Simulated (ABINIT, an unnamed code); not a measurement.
An input for ABINIT 10.8.3 (CsCdF3 (Pm-3m)):

```
acell 3*1.0 Angstrom
rprim 
  4.486810680000 0.000000000000 0.000000000000
  0.000000000000 4.486810680000 0.000000000000
  0.000000000000 0.000000000000 4.486810680000
ntypat 3
znucl 55 48 9
natom 5
typat 1 2 3 3 3
xred 
  0.000000000000 0.000000000000 0.000000000000
  0.500000000000 0.500000000000 0.500000000000
  0.000000000000 0.500000000000 0.500000000000
  0.500000000000 0.000000000000 0.500000000000
  0.500000000000 0.500000000000 0.000000000000
pp_dirpath "pseudos"
pseudos "Cs.upf, Cd.upf, F.upf"
ecut 47
ngkpt 4 4 4
nshiftk 1
shiftk 0.11 0.21 0.31
kptopt 3
chksymbreak 0
iscf -2
irdden 1
istwfk *1
nband 42
nbdbuf 4
tolwfr 1e-09
nstep 60
prtvol 0
indata_prefix "in"
outdata_prefix "out"
tmpdata_prefix "tmp"
```

```sh
OMP_NUM_THREADS=1 mpirun -n 4 abinit run.abi > log
```

**Question.** Estimate wall time and host memory on 4 MPI ranks of Arm Neoverse V2, shared host.

It took 5.4 min; on shared hardware allow 2.7 min to 11 min. Peak host memory was 0.7 GiB.

[Paths, hosts, dates, memory and timing lines, banners, echoed tables and standing remarks are left out of the program output.]

[Logs are printed without paths, hosts, clocks, repeated set-up lines and the standing remarks that a program may print on its own settings, such as how far it seeks lower states.]

[Runs of the session that timed out or met a known fault of the program may be left out.]

[Hosts, paths, dates, database ids (printed as entryN), source tags and the programs' standing remarks are cut or masked in the printed files.]

[G0W0 gaps are taken among the corrected bands and points alone; a level outside them can change the order at an edge.]

[Where the unnamed code stands beside ABINIT at settings called matched, ABINIT's density can come from a denser mesh and the files from another edition; pairs whose starting gaps differed by over 0.03 eV were left out, so agreement reads better than it is.]
